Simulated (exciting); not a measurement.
Consider Na3BrO, space group Pm-3m.

```
Br Na O
1.0
     4.53313    0.00000    0.00000
     0.00000    4.53313    0.00000
     0.00000    0.00000    4.53313
Br Na O
1 3 1
Direct
  0.00000 0.00000 0.00000
  0.50000 0.50000 0.00000
  0.50000 0.00000 0.50000
  0.00000 0.50000 0.50000
  0.50000 0.50000 0.50000
```

Absorber: atom 2, with 2 O at 2.27 Å (linear, site symmetry 4/mmm). Method: exciting, all-electron LAPW+lo, LDA, exchange and screened direct term (singlet BSE), 4×4×4 shifted k points, 32 conduction bands, |G+q| up to 3 bohr⁻¹, full RPA screening with nempty = 61, Lorentzian half width 0.45 eV.

What does the Na K spectrum look like, and is there a bound core exciton?

Bound core exciton? Undecided on this mesh: the first bright state (over 5 % of the brightest) lies at 0.02 eV from the Kohn–Sham onset and at -0.43 eV from the lowest bare transition of its own mesh; weaker or dark states reach down to -0.88 eV. Maxima (height): 1.0 eV (1.00), 2.3 eV (0.72), 6.5 eV (0.66), 10.2 eV (0.51), 12.5 eV (0.43), 14.2 eV (0.46) and 15.6 eV (0.43); 1 lower ones aren't listed.

Energy from the Kohn–Sham onset, core level to the lowest empty state found on the meshes used; Im ε in relative units:

```csv
E (eV),Im ε
-3.5,0.02
-3.0,0.03
-2.5,0.04
-2.0,0.05
-1.5,0.07
-1.0,0.10
-0.5,0.18
0.0,0.38
0.5,0.79
1.0,1.00
1.5,0.80
2.0,0.70
2.5,0.68
3.0,0.58
3.5,0.52
4.0,0.42
4.5,0.36
5.0,0.29
5.5,0.28
6.0,0.40
6.5,0.65
7.0,0.47
7.5,0.41
8.0,0.38
8.5,0.38
9.0,0.38
9.5,0.37
10.0,0.48
10.5,0.47
11.0,0.42
11.5,0.41
12.0,0.39
12.5,0.43
13.0,0.42
13.5,0.41
14.0,0.45
14.5,0.45
15.0,0.42
15.5,0.43
16.0,0.43
16.5,0.40
17.0,0.40
17.5,0.42
18.0,0.38
18.5,0.33
19.0,0.27
```

A mesh of 64 points doesn't converge binding energies, and fine structure above the first lines is partly noise of the mesh. The kernel cutoff is low for a compact core orbital, so the effect of exchange is a lower bound. The zero comes from the unshifted 3×3×3 ground-state mesh; it is exact only where the band minimum lies on that mesh. The structure is a Materials Project entry, computed there, and may be a hypothetical form.

Wall times in the study that this comes from, which may hold more runs than are used here (exciting, LDA, LAPW, Na3BrO, 5 atoms), all on 4 MPI ranks of Intel Xeon at 2.70GHz, shared host:

| run | k-mesh | empty bands | runs | wall time |
| --- | --- | --- | --- | --- |
| SCF | 3×3×3 | – | 2 | 40 s each |
| core-level BSE | 4×4×4 | 32 | 1 | 38 min |

Each time is that of one step. Some steps read the files of earlier runs, which need not all be listed here.

[Banner, clock and machine lines of the logs are left out without a mark of their own.]

[Logs are printed without paths, hosts, clocks, repeated set-up lines and the standing remarks that a program may print on its own settings, such as how far it seeks lower states.]

[Hosts, paths, dates, database ids (printed as entryN), source tags and the programs' standing remarks are cut or masked in the printed files.]
